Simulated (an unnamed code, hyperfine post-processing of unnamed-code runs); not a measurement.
## 17O NMR of paramagnetic CrBrO

Aim: the shifts that the unpaired electrons of Cr give to the NMR lines of 17O and 81Br in CrBrO at 340 K.

Program: the unnamed code. Level of theory: DFT, PBEsol+U, plane-wave PAW, default files (PAW set soft_2), collinear spin, scalar-relativistic. Results are calculated unless marked as measured.

Report form: the programs' logs are mostly left out.

In doubt: where a d or f shell is part filled, a hybrid can land on a higher state (unnamed code), so the values of those runs are not to be relied on.

## (1) The structure

Symmetry: Pmmn, No. 59, orthorhombic system. The conventional cell has a = 3.232 Å, b = 3.863 Å, c = 8.360 Å, α = 90.00°, β = 90.00°, γ = 90.00°. Nearest to Br lie 2 Cr at 2.46 Å. Cr has 4 O at 1.98 to 2.04 Å and 2 Br at 2.46 Å nearest. Nearest to O lie 4 Cr at 1.98 to 2.04 Å. Farther neighbours and most contacts between anions are not listed.

Structure file:

```cif
data_structure
_symmetry_space_group_name_H-M 'Pmmn:1'
_symmetry_Int_Tables_number 59
_cell_length_a 3.2320
_cell_length_b 3.8630
_cell_length_c 8.3600
_cell_angle_alpha 90.000
_cell_angle_beta 90.000
_cell_angle_gamma 90.000
_cell_volume 104.38
loop_
_atom_site_label
_atom_site_type_symbol
_atom_site_symmetry_multiplicity
_atom_site_Wyckoff_symbol
_atom_site_fract_x
_atom_site_fract_y
_atom_site_fract_z
_atom_site_occupancy
Br1 Br 2 b 0.50000 0.00000 0.67734 1
Cr1 Cr 2 a 0.00000 0.00000 0.89987 1
O1 O 2 b 0.50000 0.00000 0.04831 1
```

The cell is an entry of the Crystallography Open Database; it need not be the form that is stable at ambient conditions. The atoms were relaxed beforehand at this level of theory at fixed cell, with all moments parallel.

## (2) Saturated spin state

With all Cr moments parallel, the spin density at each nucleus is that of the fully magnetised paramagnet. A Hubbard U holds the open shell closer to the ion than the plain functional does, which changes how much spin reaches the ligands.

Contents of input.yaml:

```yaml
crystal:
  lattice:
    - [3.232, 0.0, 0.0]
    - [0.0, 3.863, 0.0]
    - [0.0, 0.0, 8.36]
  atoms:
    - { symbol: Br, position: [0.5, 0.0, 0.6773378989] }
    - { symbol: Br, position: [0.0, 0.5, 0.3226621011] }
    - { symbol: Cr, position: [0.0, 0.0, 0.8998677585], spin: 3.0 }
    - { symbol: Cr, position: [0.5, 0.5, 0.1001322415], spin: 3.0 }
    - { symbol: O, position: [0.5, 0.0, 0.0483066293] }
    - { symbol: O, position: [0.0, 0.5, 0.9516933707] }
magnetization:
  spin_polarized: true
kpoints:
  mp_grid: { grid: [6, 5, 3] }
scf:
  lower_state_search: "off"
  occupations: { method: fermi_dirac, width: 0.02 }
hamiltonian:
  xc: pbesol
  hubbard: [{ species: Cr, l: d, u_eff: 3.7 }]
output:
  efg:
    contact_densities: true
    quadrupole_moments_barn: { Br: 0.2579, Cr: -0.15, O: -0.02558 }
  forces: false
  write_density: true
  write_potential: true
  elf: true
  volumetric_format: npy
```

Launch:

```sh
$ dft run input.yaml --threads 4 --pin off --max-ram 8192MiB --backend cpu --events-out ev --progress --plain --runs-dir out
```

Wall time 5.6 s (4 threads of Arm Neoverse V1, shared host); peak memory 0.58 GiB; 20 s of CPU time.

The cell holds 6.00 μB on 2 Cr, so S = 1.50. The contact field is B = (2μ₀/3) μB ρ_s, 7.769 T for 1 e/Å³, and A_iso = γB/(2πS) sums over all ions. The valence part leaves out the polarisation of the shells that the files keep in the core (H has none; for Li and Na most or all inner electrons count as valence):

| site | atom | atoms in cell | links to Cr | field (T) | valence part (T) | A_iso (MHz) |
| --- | --- | --- | --- | --- | --- | --- |
| O | 5 | 2 | bonded to 4 Cr at 1.98 to 2.04 Å | -3.02 | -3.93 | 11.6 |
| Br | 1 | 2 | bonded to 2 Cr at 2.46 Å | 0.669 | 1.30 | 5.15 |

Spin density in the ac plane at fractional y = 0.000, with atoms of Br and Cr and O within 0.2 Å of it.

Ten even steps from '_' (-0.1 e/Å³) to '@' (4.2 e/Å³), each cell a mean:
```
--::____________________________::
%%##--..____________________..--##
@@##==::..________________..::==##
==--..________________________..--
..________________________________
__________________________________
__________________________________
__________________________________
__________________________________
__________________________________
__________________________________
__________________________________
__________________________________
__________________________________
__________________________________
__________________________________
__________________________________
__________________________________
__________________________________
__________________________________
__________________________________
__________________________________
__________________________________
__________________________________
```
Columns run along a (3.2 Å), rows up along c (8.4 Å). Atoms in or near the plane, at fractional coordinates: Br at (0.50, 0.68), Cr at (0.00, 0.90), O at (0.50, 0.05).

## (3) One ion reversed at a time

Above the ordering point the moments are not free: their couplings set the Weiss constant, which scales every shift. Reversing one ion measures these couplings, and shows at once how much of each shift that ion sends.

input.yaml, the sections that differ from step 2:

```yaml
crystal:
  lattice:
    - [3.232, 0.0, 0.0]
    - [0.0, 3.863, 0.0]
    - [0.0, 0.0, 8.36]
  atoms:
    - { symbol: Br, position: [0.5, 0.0, 0.6773378989] }
    - { symbol: Br, position: [0.0, 0.5, 0.3226621011] }
    - { symbol: Cr, position: [0.0, 0.0, 0.8998677585], spin: -2.5 }
    - { symbol: Cr, position: [0.5, 0.5, 0.1001322415], spin: 2.5 }
    - { symbol: O, position: [0.5, 0.0, 0.0483066293] }
    - { symbol: O, position: [0.0, 0.5, 0.9516933707] }
output:
  efg:
    contact_densities: true
    quadrupole_moments_barn: { Br: 0.2579, Cr: -0.15, O: -0.02558 }
  forces: false
# magnetization, kpoints, scf, hamiltonian: as in step 2
```

The job ended after 12 s (4 threads; peak memory 0.51 GiB; 45 s of CPU time).

The parallel state has -13291.9309 eV at zero smearing. Each flip reverses one ion with all its periodic images. It gives an energy and, by half the change of the contact field, the share of that set of ions in each shift at 340 K (ppm; atoms of one site can get unlike shares):

| atom reversed | energy (eV) | change (meV) | O | Br |
| --- | --- | --- | --- | --- |
| Cr3 | -13291.8899 | 40.9 | -6460 / -3470 | 955 / 1250 |

In mean-field theory Θ = ΔE (S + 1) / (6 S k_B): Θ = 132 K. Couplings between an ion and its own images are missing, and in this cell images lie no farther than 1.2 times the shortest distance between magnetic ions, so couplings that may matter are lost and this Θ is not relied on. Θ = 0 is used for the shifts.

## (4) Cost against result

Spin transfer to the ligands hangs on how far the functional delocalises the open shell, so other levels show how much the fields depend on it.

Contact fields (T) with all moments parallel; times on 4 threads of Arm Neoverse V1, shared host. PBE0 ran on a 4×4×2 mesh, against 6×5×3 for the first row. Each level takes the cutoff that its files ask for.

| level | moment (μB) | time | O | Br |
| --- | --- | --- | --- | --- |
| PBEsol +U Cr 3.7 eV | 6.00 | 5.6 s | -3.02 | 0.669 |
| PBEsol +U Cr 4.5 eV | 6.00 | 9.1 s | -3.57 | 0.165 |
| r2SCAN +U Cr 2 eV | 6.00 | 18 s | -0.271 | 1.54 |
| PBE0 (in doubt) | 6.00 | 36 s | -1.33 | 2.14 |

## (5) From fields to shifts

The shift is δ = B · g μB (S + 1) / (3 k_B (T − Θ)) with g = 2; at 340 K and Θ = 0 K one tesla gives 3293 ppm. The anisotropy is a sum over point dipoles on the Cr ions, scaled alike; on atoms bound to Cr, spin in their own p shell adds an anisotropy that this leaves out.

| site | nucleus | δ_iso (ppm) | with the calculated Θ | reduced anisotropy (ppm) | asymmetry |
| --- | --- | --- | --- | --- | --- |
| O | 17O | -9940 | -16200 | -3060 | 0.75 |
| Br | 81Br | 2200 | 3600 | 1330 | 0.91 |

The reduced anisotropy is δ_zz − δ_iso, with zz the principal value farthest from δ_iso. The Weiss constant adds its own doubt: exchange couplings from semilocal functionals with a U can miss even their sign, and a Θ lower by 100 K would lower every shift by 23 %.

81Br MAS at 7.05 T (81.3 MHz), 62.5 kHz, 340 K; contact and dipolar shift alone, no orbital or quadrupolar part; lines under 1.5 % of the strongest are left out. NMR lines, with heights relative to the strongest:

| position (ppm) | label | intensity |
| --- | --- | --- |
| 666.7 | Br -2 | 6.2 |
| 1435.0 | Br -1 | 32 |
| 2203.4 | Br centre | 100 |
| 2971.7 | Br +1 | 29 |
| 3740.0 | Br +2 | 7.1 |

## (6) A run that failed

One trial run was spoilt on purpose (an unknown element).

Contents of input.yaml:

```yaml
crystal:
  lattice:
    - [3.232, 0.0, 0.0]
    - [0.0, 3.863, 0.0]
    - [0.0, 0.0, 8.36]
  atoms:
    - { symbol: BRx, position: [0.5, 0.0, 0.6773378989] }
    - { symbol: Br, position: [0.0, 0.5, 0.3226621011] }
    - { symbol: Cr, position: [0.0, 0.0, 0.8998677585], spin: 3.0 }
    - { symbol: Cr, position: [0.5, 0.5, 0.1001322415], spin: 3.0 }
    - { symbol: O, position: [0.5, 0.0, 0.0483066293] }
    - { symbol: O, position: [0.0, 0.5, 0.9516933707] }
magnetization:
  spin_polarized: true
kpoints:
  mp_grid: { grid: [6, 5, 3] }
scf:
  lower_state_search: "off"
  occupations: { method: fermi_dirac, width: 0.02 }
  max_iter: 75
hamiltonian:
  xc: pbesol
  hubbard: [{ species: Cr, l: d, u_eff: 3.7 }]
output:
  efg:
    contact_densities: true
    quadrupole_moments_barn: { Br: 0.2579, Cr: -0.15, O: -0.02558 }
  forces: true
```

Run time: 0.02 s. Hardware: 4 threads; peak memory 0.021 GiB.

The program refused it. It gives no fields.

## (7) Summary of results

| Item | Value |
| --- | --- |
| spin of Cr | 1.50 |
| Weiss constant, mean field (rough, not used) | 132 K |
| 17O contact shift at 340 K, Θ = 0 K | -9940 ppm |
| 81Br contact shift at 340 K, Θ = 0 K | 2200 ppm |

What this shows: At 340 K the Cr moments shift 17O on O by -9940 ppm and 81Br on Br by 2200 ppm, scaled with a pure Curie law. No measured Weiss constant is at hand, and the one from single flips is too rough to scale with, so the shifts are given for a pure Curie law; each 30 K of Θ would move them by about 9 %. The calculated Θ of 132 K would multiply them by 1.63. Over the levels shown that keep the moment and carry no mark, the field at O runs from -3.57 T (PBEsol +U Cr 4.5 eV) to -0.271 T (r2SCAN +U Cr 2 eV). 1 further run of this session (trial settings, or flips that did not finish) is not shown. All this holds only well above the ordering temperature and the strongest exchange, neither of which is computed. The orbital (chemical) shift and the pseudocontact shift from g anisotropy are not included. For anions bound to the magnetic ion the point-dipole anisotropy lacks the spin in their own p orbitals, and their lines are broad and relax fast. On O and Br total and valence fields differ by over a quarter of the total (by up to 0.94 times the total); that core part hangs on the functional and on the program's treatment of the cores, and where it exceeds the total neither size nor sign of the shift is settled. The dipole sum is for a spherical crystallite; bulk susceptibility, which broadens real lines, and quadrupolar couplings are left out.

[Logs are printed without paths, hosts, clocks, repeated set-up lines and the standing remarks that a program may print on its own settings, such as how far it seeks lower states.]

[Hosts, paths, dates, database ids (printed as entryN), source tags and the programs' standing remarks are cut or masked in the printed files.]
